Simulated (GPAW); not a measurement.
# Cost against accuracy in the optics of SnO2 (Cassiterite)

Aim: to see which settings the spectrum of SnO2 (Cassiterite) depends on, and what each costs.

Program: GPAW 26.7.0. Level of theory: DFT, PBE, plane-wave PAW (GPAW data sets), scalar-relativistic, RPA, optical limit. Results are calculated unless marked as measured.

Report form: the programs' logs are mostly left out.

## Step 1: The structure

The structure is tetragonal, space group P4_2/mnm (No. 136). The conventional cell has a = 4.738 Å, b = 4.738 Å, c = 3.187 Å, α = 90.00°, β = 90.00°, γ = 90.00°. Sn has 6 O at 2.05 to 2.06 Å nearest. O has 3 Sn at 2.05 to 2.06 Å nearest. Farther neighbours and most contacts between anions are not listed.

Structure file:

```xyz
6
Lattice="4.7380 0.0000 0.0000 0.0000 4.7380 0.0000 0.0000 0.0000 3.1865" Properties=species:S:1:pos:R:3 pbc="T T T"
Sn    2.3690    2.3690    1.5933
Sn    0.0000    0.0000    0.0000
O     3.8240    0.9140    1.5933
O     3.2830    3.2830    0.0000
O     0.9140    3.8240    1.5933
O     1.4550    1.4550    0.0000
```

## Step 2: Bands for the response

At the fixed density, many empty bands are solved on the mesh of the response, since the spectrum sums over them.

This step: DFT, PBE, plane-wave PAW (GPAW data sets), scalar-relativistic, bands at fixed density (GPAW 26.7.0).

nscf.py

```python
from ase.dft.bandgap import bandgap
from gpaw import GPAW, FermiDirac

calc = GPAW('gs.gpw').fixed_density(kpts={'size': (7, 7, 10), 'gamma': True}, nbands=72, convergence={'bands': 66},
                                    occupations=FermiDirac(0.001), txt='nscf.txt')
print('gap (eV)', bandgap(calc, output=None)[0])
print('direct gap (eV)', bandgap(calc, direct=True, output=None)[0])
print('top band over the Fermi level (eV)', min(calc.get_eigenvalues(kpt=k)[65] for k in range(len(calc.get_ibz_k_points()))) - calc.get_fermi_level())
calc.write('full.gpw', mode='all')
```

On the command line:

```console
$ OMP_NUM_THREADS=1 python nscf.py
```

It took 9.7 min on 1 thread of Arm Neoverse V1, shared host; peak memory 0.48 GiB.

This step gave:

```
gap on the k-mesh      : 1.293 eV
direct gap on the mesh : 1.293 eV
```

## Step 3: Dielectric function, RPA

Local fields let the induced charge screen the field inside the cell, which as a rule lowers ε, most along directions where the density is uneven.

This step: DFT, PBE, plane-wave PAW (GPAW data sets), scalar-relativistic, RPA, optical limit (GPAW 26.7.0).

df.py

```python
from gpaw.response.df import DielectricFunction

df = DielectricFunction('full.gpw', frequencies={'type': 'nonlinear', 'domega0': 0.03, 'omega2': 8},
                        ecut=70,
                        eta=0.12,
                        nbands=66,
                        txt='df.txt')
for direction in ['x', 'z']:
    df.get_dielectric_function(xc='RPA', direction=direction, filename=f'df_{direction}.csv')
```

On the command line:

```console
$ OMP_NUM_THREADS=1 python df.py
```

The job ended after 67 s (1 thread; peak memory 0.49 GiB).

Read-outs, printed or worked out from the files:

* electronic dielectric constant ε∞, mean over x, y and z (by symmetry where fewer were run): 4.228

The Im ε has structure finer than the step of the table below, so its rows give means over 0.5 eV, whole bins alone (the curve runs from 0 to 14.0 eV). Peaks (eV: height): E ∥ x 3.06: 1.52, 6.93: 4.03, 9.82: 4.55; E ∥ z 6.71: 3.92, 8.83: 8.16, 9.82: 5.26.

Sum at mesh points, not converged in k; values under the direct gap are tails of Lorentzian lines. Table of Im ε by photon energy; means over each step:

| photon energy (eV) | E ∥ x | E ∥ z |
| --- | --- | --- |
| 0.5 | 0.0120 | 0.00805 |
| 1.0 | 0.0287 | 0.0172 |
| 1.5 | 0.0713 | 0.0290 |
| 2.0 | 0.399 | 0.0481 |
| 2.5 | 0.732 | 0.0964 |
| 3.0 | 1.13 | 0.419 |
| 3.5 | 1.06 | 0.888 |
| 4.0 | 1.35 | 1.41 |
| 4.5 | 1.25 | 1.68 |
| 5.0 | 1.49 | 1.86 |
| 5.5 | 1.59 | 2.36 |
| 6.0 | 2.48 | 2.34 |
| 6.5 | 3.17 | 3.34 |
| 7.0 | 3.79 | 3.15 |
| 7.5 | 2.90 | 4.03 |
| 8.0 | 2.43 | 5.75 |
| 8.5 | 2.49 | 6.84 |
| 9.0 | 3.14 | 6.97 |
| 9.5 | 3.53 | 4.29 |
| 10.0 | 3.94 | 4.84 |
| 10.5 | 3.06 | 3.75 |
| 11.0 | 2.79 | 2.69 |
| 11.5 | 2.48 | 2.48 |
| 12.0 | 2.23 | 1.68 |
| 12.5 | 2.12 | 1.86 |
| 13.0 | 2.38 | 2.17 |
| 13.5 | 2.71 | 2.52 |

## Step 4: Scissors of 2 eV

The gap is opened by hand; the transitions move up and the static response falls.

df.py, as its differences from that of step 3:

```diff
@@ -6,2 +6,3 @@
                         nbands=66,
+                        eshift=2,
                         txt='df.txt')
```

On the command line:

```console
$ OMP_NUM_THREADS=1 python df.py
```

Elapsed: 67 s, on 1 thread; peak memory 0.49 GiB.

Numbers from this step:

* electronic dielectric constant ε∞, mean over x, y and z (by symmetry where fewer were run): 3.582
* main peak of Im epsilon, first axis: 11.79 eV

The Im ε, E ∥ x has structure finer than the step of the table below, so its rows give means over 0.5 eV, whole bins alone (the curve runs from 0 to 14.0 eV). Peaks (eV: height): base run 3.06: 1.52, 6.93: 4.03, 9.82: 4.55; scissors of 2 eV 5.08: 1.52, 8.89: 4.01, 11.79: 4.58.

The runs together, line E ∥ x. Im ε, E ∥ x against photon energy; means over each step:

| photon energy (eV) | base run | scissors of 2 eV |
| --- | --- | --- |
| 0.5 | 0.0120 | 0.00353 |
| 1.0 | 0.0287 | 0.00734 |
| 1.5 | 0.0713 | 0.0118 |
| 2.0 | 0.399 | 0.0174 |
| 2.5 | 0.732 | 0.0254 |
| 3.0 | 1.13 | 0.0396 |
| 3.5 | 1.06 | 0.0803 |
| 4.0 | 1.35 | 0.406 |
| 4.5 | 1.25 | 0.738 |
| 5.0 | 1.49 | 1.14 |
| 5.5 | 1.59 | 1.07 |
| 6.0 | 2.48 | 1.35 |
| 6.5 | 3.17 | 1.25 |
| 7.0 | 3.79 | 1.49 |
| 7.5 | 2.90 | 1.60 |
| 8.0 | 2.43 | 2.48 |
| 8.5 | 2.49 | 3.17 |
| 9.0 | 3.14 | 3.79 |
| 9.5 | 3.53 | 2.91 |
| 10.0 | 3.94 | 2.43 |
| 10.5 | 3.06 | 2.50 |
| 11.0 | 2.79 | 3.14 |
| 11.5 | 2.48 | 3.54 |
| 12.0 | 2.23 | 3.94 |
| 12.5 | 2.12 | 3.07 |
| 13.0 | 2.38 | 2.80 |
| 13.5 | 2.71 | 2.49 |

ε∞ goes from 4.23 to 3.58, at about the same cost with the bands' step included (this step alone took 67 s, against 67 s).

## Step 5: Scissors of 3 eV

A scissors shift moves all empty bands up rigidly, as a cheap stand-in for the quasiparticle correction.

df.py, as its differences from that of step 4:

```diff
@@ -6,3 +6,3 @@
                         nbands=66,
-                        eshift=2,
+                        eshift=3,
                         txt='df.txt')
```

On the command line:

```console
$ OMP_NUM_THREADS=1 python df.py
```

Elapsed: 67 s, on 1 thread; peak memory 0.49 GiB.

Numbers from this step:

- electronic dielectric constant ε∞, mean over x, y and z (by symmetry where fewer were run): 3.362
- main peak of Im epsilon, first axis: 12.78 eV

The Im ε, E ∥ x has structure finer than the step of the table below, so its rows give means over 0.25 eV, whole bins alone (the curve runs from 0 to 14.0 eV). Peaks (eV: height): base run 3.058: 1.52, 6.930: 4.03, 9.820: 4.55; scissors of 3 eV 6.073: 1.52, 9.888: 4.01, 12.750: 4.54.

The runs together, line E ∥ x. Table of Im ε, E ∥ x by photon energy; means over each step:

| photon energy (eV) | base run | scissors of 3 eV |
| --- | --- | --- |
| 0.25 | 0.00571 | 0.00118 |
| 0.50 | 0.0118 | 0.00238 |
| 0.75 | 0.0190 | 0.00361 |
| 1.00 | 0.0282 | 0.00488 |
| 1.25 | 0.0417 | 0.00621 |
| 1.50 | 0.0664 | 0.00762 |
| 1.75 | 0.139 | 0.00914 |
| 2.00 | 0.479 | 0.0108 |
| 2.25 | 0.417 | 0.0126 |
| 2.50 | 0.744 | 0.0147 |
| 2.75 | 0.963 | 0.0171 |
| 3.00 | 1.24 | 0.0199 |
| 3.25 | 1.17 | 0.0233 |
| 3.50 | 1.05 | 0.0276 |
| 3.75 | 1.10 | 0.0332 |
| 4.00 | 1.35 | 0.0411 |
| 4.25 | 1.42 | 0.0534 |
| 4.50 | 1.22 | 0.0774 |
| 4.75 | 1.31 | 0.150 |
| 5.00 | 1.59 | 0.487 |
| 5.25 | 1.34 | 0.428 |
| 5.50 | 1.54 | 0.750 |
| 5.75 | 2.10 | 0.967 |
| 6.00 | 2.54 | 1.25 |
| 6.25 | 2.65 | 1.17 |
| 6.50 | 3.16 | 1.05 |
| 6.75 | 3.78 | 1.11 |
| 7.00 | 3.82 | 1.36 |
| 7.25 | 3.53 | 1.41 |
| 7.50 | 2.82 | 1.22 |
| 7.75 | 2.48 | 1.31 |
| 8.00 | 2.33 | 1.58 |
| 8.25 | 2.60 | 1.34 |
| 8.50 | 2.44 | 1.54 |
| 8.75 | 2.63 | 2.10 |
| 9.00 | 3.27 | 2.54 |
| 9.25 | 3.11 | 2.66 |
| 9.50 | 3.41 | 3.16 |
| 9.75 | 4.39 | 3.78 |
| 10.00 | 3.94 | 3.83 |
| 10.25 | 3.30 | 3.54 |
| 10.50 | 3.08 | 2.84 |
| 10.75 | 2.89 | 2.49 |
| 11.00 | 2.90 | 2.35 |
| 11.25 | 2.38 | 2.61 |
| 11.50 | 2.48 | 2.45 |
| 11.75 | 2.58 | 2.64 |
| 12.00 | 2.17 | 3.27 |
| 12.25 | 2.12 | 3.13 |
| 12.50 | 2.10 | 3.43 |
| 12.75 | 2.18 | 4.37 |
| 13.00 | 2.38 | 3.96 |
| 13.25 | 2.58 | 3.32 |
| 13.50 | 2.69 | 3.09 |
| 13.75 | 2.94 | 2.91 |

ε∞ goes from 4.23 to 3.36, at about the same cost with the bands' step included (this step alone took 67 s, against 67 s).

## Step 6: ALDA kernel

ALDA on top of RPA lets exchange and correlation respond too.

This step: DFT, PBE, plane-wave PAW (GPAW data sets), scalar-relativistic, linear-response TDDFT with the ALDA kernel, optical limit (GPAW 26.7.0).

df.py

```python
from gpaw.response.df import DielectricFunction

df = DielectricFunction('full.gpw', frequencies={'type': 'nonlinear', 'domega0': 0.03, 'omega2': 8},
                        ecut=70,
                        eta=0.12,
                        nbands=66,
                        txt='df.txt')
for direction in ['x', 'z']:
    df.get_dielectric_function(xc='ALDA', direction=direction, filename=f'df_{direction}.csv')
```

On the command line:

```console
$ OMP_NUM_THREADS=1 python df.py
```

Elapsed: 81 s, on 1 thread; peak memory 1.1 GiB.

Numbers from this step:

```
electronic dielectric constant ε∞, mean over x, y and z (by symmetry where fewer were run) : 4.291
```

The runs together, line E ∥ x. Im ε, E ∥ x against photon energy; read off at these points:

| photon energy (eV) | base run | ALDA kernel |
| --- | --- | --- |
| 0.000 | 0 | 0 |
| 0.250 | 0.00568 | 0.00574 |
| 0.500 | 0.0118 | 0.0119 |
| 0.750 | 0.0189 | 0.0191 |
| 1.000 | 0.0280 | 0.0283 |
| 1.250 | 0.0413 | 0.0417 |
| 1.500 | 0.0651 | 0.0657 |
| 1.750 | 0.130 | 0.131 |
| 2.000 | 0.506 | 0.510 |
| 2.250 | 0.370 | 0.373 |
| 2.500 | 0.721 | 0.732 |
| 2.750 | 0.954 | 0.964 |
| 3.000 | 1.33 | 1.36 |
| 3.250 | 1.11 | 1.12 |
| 3.500 | 1.02 | 1.03 |
| 3.750 | 1.07 | 1.08 |
| 4.000 | 1.34 | 1.34 |
| 4.250 | 1.51 | 1.51 |
| 4.500 | 1.23 | 1.23 |
| 4.750 | 1.25 | 1.25 |
| 4.934 | 1.70 | 1.69 |
| 5.000 | 1.65 | 1.63 |
| 5.250 | 1.35 | 1.34 |
| 5.500 | 1.52 | 1.52 |
| 5.750 | 2.10 | 2.09 |
| 6.000 | 2.56 | 2.55 |
| 6.250 | 2.60 | 2.57 |
| 6.500 | 3.18 | 3.15 |
| 6.750 | 3.83 | 3.81 |
| 6.930 | 4.03 | 4.02 |
| 7.000 | 3.85 | 3.84 |
| 7.250 | 3.59 | 3.62 |
| 7.500 | 2.77 | 2.78 |
| 7.750 | 2.50 | 2.53 |
| 8.000 | 2.26 | 2.32 |
| 8.250 | 2.65 | 2.71 |
| 8.500 | 2.41 | 2.47 |
| 8.750 | 2.58 | 2.66 |
| 9.000 | 3.33 | 3.41 |
| 9.088 | 3.37 | 3.45 |
| 9.250 | 3.08 | 3.18 |
| 9.500 | 3.36 | 3.51 |
| 9.750 | 4.53 | 4.69 |
| 9.820 | 4.55 | 4.70 |
| 10.000 | 3.94 | 4.08 |
| 10.250 | 3.23 | 3.34 |
| 10.500 | 3.08 | 3.17 |
| 10.750 | 2.84 | 2.90 |
| 11.000 | 2.97 | 2.96 |
| 11.250 | 2.33 | 2.34 |
| 11.500 | 2.47 | 2.51 |
| 11.633 | 2.68 | 2.74 |
| 11.750 | 2.61 | 2.66 |
| 12.000 | 2.14 | 2.17 |
| 12.250 | 2.14 | 2.21 |
| 12.500 | 2.09 | 2.18 |
| 12.750 | 2.18 | 2.34 |
| 13.000 | 2.36 | 2.57 |
| 13.250 | 2.56 | 2.78 |
| 13.500 | 2.67 | 2.87 |
| 13.750 | 2.95 | 3.16 |

ε∞ goes from 4.23 to 4.29, at about the same cost with the bands' step included (this step alone took 81 s, against 67 s).

The most distinct maxima of the Im ε, E ∥ x (base run) lie at 3.06, 6.93 and 9.82 eV, the highest at 9.82 eV. 

## Step 7: ALDA kernel with scissors of 0.5 eV

The adiabatic LDA kernel adds short-range exchange and correlation to the response; in crystals it binds no excitons.

df.py, as its differences from that of step 6:

```diff
@@ -6,2 +6,3 @@
                         nbands=66,
+                        eshift=0.5,
                         txt='df.txt')
```

On the command line:

```console
$ OMP_NUM_THREADS=1 python df.py
```

Elapsed: 80 s, on 1 thread; peak memory 1.1 GiB.

This step gave:

```
electronic dielectric constant ε∞, mean over x, y and z (by symmetry where fewer were run) : 4.087
main peak of Im epsilon, first axis                                                        : 10.29 eV
```

The Im ε, E ∥ x has structure finer than the step of the table below, so its rows give means over 0.5 eV, whole bins alone (the curve runs from 0 to 14.0 eV). Peaks (eV: height): base run 3.06: 1.52, 6.93: 4.03, 9.82: 4.55; ALDA kernel with scissors of 0.5 eV 3.55: 1.53, 7.44: 4.01, 10.31: 4.72.

The runs together, line E ∥ x. Im ε, E ∥ x against photon energy; means over each step:

| photon energy (eV) | base run | ALDA kernel with scissors of 0.5 eV |
| --- | --- | --- |
| 0.5 | 0.0120 | 0.00810 |
| 1.0 | 0.0287 | 0.0180 |
| 1.5 | 0.0713 | 0.0335 |
| 2.0 | 0.399 | 0.0755 |
| 2.5 | 0.732 | 0.405 |
| 3.0 | 1.13 | 0.743 |
| 3.5 | 1.06 | 1.15 |
| 4.0 | 1.35 | 1.07 |
| 4.5 | 1.25 | 1.36 |
| 5.0 | 1.49 | 1.25 |
| 5.5 | 1.59 | 1.48 |
| 6.0 | 2.48 | 1.59 |
| 6.5 | 3.17 | 2.46 |
| 7.0 | 3.79 | 3.14 |
| 7.5 | 2.90 | 3.78 |
| 8.0 | 2.43 | 2.92 |
| 8.5 | 2.49 | 2.48 |
| 9.0 | 3.14 | 2.56 |
| 9.5 | 3.53 | 3.22 |
| 10.0 | 3.94 | 3.68 |
| 10.5 | 3.06 | 4.07 |
| 11.0 | 2.79 | 3.15 |
| 11.5 | 2.48 | 2.80 |
| 12.0 | 2.23 | 2.53 |
| 12.5 | 2.12 | 2.28 |
| 13.0 | 2.38 | 2.22 |
| 13.5 | 2.71 | 2.58 |

ε∞ goes from 4.23 to 4.09, at about the same cost with the bands' step included (this step alone took 80 s, against 67 s). Kernel and scissors change together here, so their effects are mixed.

## Step 8: ALDA kernel with scissors of 1 eV

df.py, as its differences from that of step 7:

```diff
@@ -6,3 +6,3 @@
                         nbands=66,
-                        eshift=0.5,
+                        eshift=1,
                         txt='df.txt')
```

On the command line:

```console
$ OMP_NUM_THREADS=1 python df.py
```

It took 80 s on 1 thread; peak memory 1.1 GiB.

Numbers from this step:

* electronic dielectric constant ε∞, mean over x, y and z (by symmetry where fewer were run): 3.913
* main peak of Im epsilon, first axis: 10.79 eV

The runs together, line E ∥ x. Im ε, E ∥ x against photon energy; read off at these points:

| photon energy (eV) | base run | ALDA kernel with scissors of 1 eV |
| --- | --- | --- |
| 0.000 | 0 | 0 |
| 0.250 | 0.00568 | 0.00288 |
| 0.500 | 0.0118 | 0.00585 |
| 0.750 | 0.0189 | 0.00902 |
| 1.000 | 0.0280 | 0.0125 |
| 1.250 | 0.0413 | 0.0165 |
| 1.500 | 0.0651 | 0.0213 |
| 1.750 | 0.130 | 0.0274 |
| 2.000 | 0.506 | 0.0357 |
| 2.250 | 0.370 | 0.0483 |
| 2.500 | 0.721 | 0.0716 |
| 2.750 | 0.954 | 0.136 |
| 3.000 | 1.33 | 0.515 |
| 3.250 | 1.11 | 0.380 |
| 3.500 | 1.02 | 0.739 |
| 3.750 | 1.07 | 0.961 |
| 4.000 | 1.34 | 1.36 |
| 4.250 | 1.51 | 1.12 |
| 4.500 | 1.23 | 1.03 |
| 4.750 | 1.25 | 1.08 |
| 4.934 | 1.70 | 1.45 |
| 5.000 | 1.65 | 1.34 |
| 5.250 | 1.35 | 1.50 |
| 5.500 | 1.52 | 1.23 |
| 5.750 | 2.10 | 1.26 |
| 6.000 | 2.56 | 1.63 |
| 6.250 | 2.60 | 1.33 |
| 6.500 | 3.18 | 1.52 |
| 6.750 | 3.83 | 2.09 |
| 6.930 | 4.03 | 2.46 |
| 7.000 | 3.85 | 2.55 |
| 7.250 | 3.59 | 2.57 |
| 7.500 | 2.77 | 3.15 |
| 7.750 | 2.50 | 3.81 |
| 7.907 | 2.32 | 4.01 |
| 8.000 | 2.26 | 3.84 |
| 8.250 | 2.65 | 3.62 |
| 8.500 | 2.41 | 2.80 |
| 8.750 | 2.58 | 2.54 |
| 9.000 | 3.33 | 2.33 |
| 9.088 | 3.37 | 2.47 |
| 9.250 | 3.08 | 2.71 |
| 9.500 | 3.36 | 2.47 |
| 9.750 | 4.53 | 2.66 |
| 9.820 | 4.55 | 2.92 |
| 10.000 | 3.94 | 3.41 |
| 10.250 | 3.23 | 3.18 |
| 10.500 | 3.08 | 3.51 |
| 10.750 | 2.84 | 4.67 |
| 10.808 | 2.88 | 4.72 |
| 11.000 | 2.97 | 4.08 |
| 11.250 | 2.33 | 3.35 |
| 11.500 | 2.47 | 3.17 |
| 11.633 | 2.68 | 2.98 |
| 11.750 | 2.61 | 2.92 |
| 12.000 | 2.14 | 2.96 |
| 12.250 | 2.14 | 2.35 |
| 12.500 | 2.09 | 2.51 |
| 12.750 | 2.18 | 2.66 |
| 13.000 | 2.36 | 2.16 |
| 13.250 | 2.56 | 2.22 |
| 13.500 | 2.67 | 2.18 |
| 13.750 | 2.95 | 2.34 |

ε∞ goes from 4.23 to 3.91, at about the same cost with the bands' step included (this step alone took 80 s, against 67 s). Kernel and scissors change together here, so their effects are mixed.

## Step 9: The ladder

Times include the step that made the bands; memory is that of the last step alone.

Times are for 1 thread of Arm Neoverse V1, shared host. The runs compared:

| no. | run | electronic dielectric constant ε∞, mean over x, y and z (by symmetry where fewer were run) | time | memory (GiB) |
| --- | --- | --- | --- | --- |
| 1 | dielectric function, RPA | 4.228 | 11 min | 0.49 |
| 2 | scissors of 2 eV | 3.582 | 11 min | 0.49 |
| 3 | scissors of 3 eV | 3.362 | 11 min | 0.49 |
| 4 | ALDA kernel | 4.291 | 11 min | 1.1 |
| 5 | ALDA kernel with scissors of 0.5 eV | 4.087 | 11 min | 1.1 |
| 6 | ALDA kernel with scissors of 1 eV | 3.913 | 11 min | 1.1 |

## Step 10: Results

```yaml
electronic_dielectric_constant_eps_infinity_mean_over_x_y_and_z_by_symmetry_where_fewer_were_run_rpa: 4.23
```

What this shows: ε∞ moves most in “scissors of 3 eV” (-20 %), “scissors of 2 eV” (-15 %) and “ALDA kernel with scissors of 1 eV” (-7 %). On the mesh the gap is 1.29 eV and the least direct gap 1.29 eV. Across the runs of step 9 the electronic dielectric constant ε∞, mean over x, y and z (by symmetry where fewer were run) runs from 3.36 (scissors of 3 eV) to 4.29 (ALDA kernel). In the base spectrum excitons and phonon-assisted transitions are missing; PBE gaps are as a rule too small, which pulls the onset down and ε∞ up. Spin-orbit coupling is left out although heavy atoms are present. In this version of GPAW the matrix elements of the optical limit are incomplete, which can lower ε − 1 by up to a tenth where first-row anions or d states rule, and shift it by more in d metals. In the base run the sum runs over mesh points 0.20 Å⁻¹ apart with no interpolation, so peaks are partly noise of the mesh; over so small a direct gap single mesh points weigh heavily, so ε∞, n and their changes from run to run can be far off.

[Machine, clock and banner lines and Python warnings are left out of the logs.]

[Logs are printed without paths, hosts, clocks, repeated set-up lines and the standing remarks that a program may print on its own settings, such as how far it seeks lower states.]

[Hosts, paths, dates, database ids (printed as entryN), source tags and the programs' standing remarks are cut or masked in the printed files.]
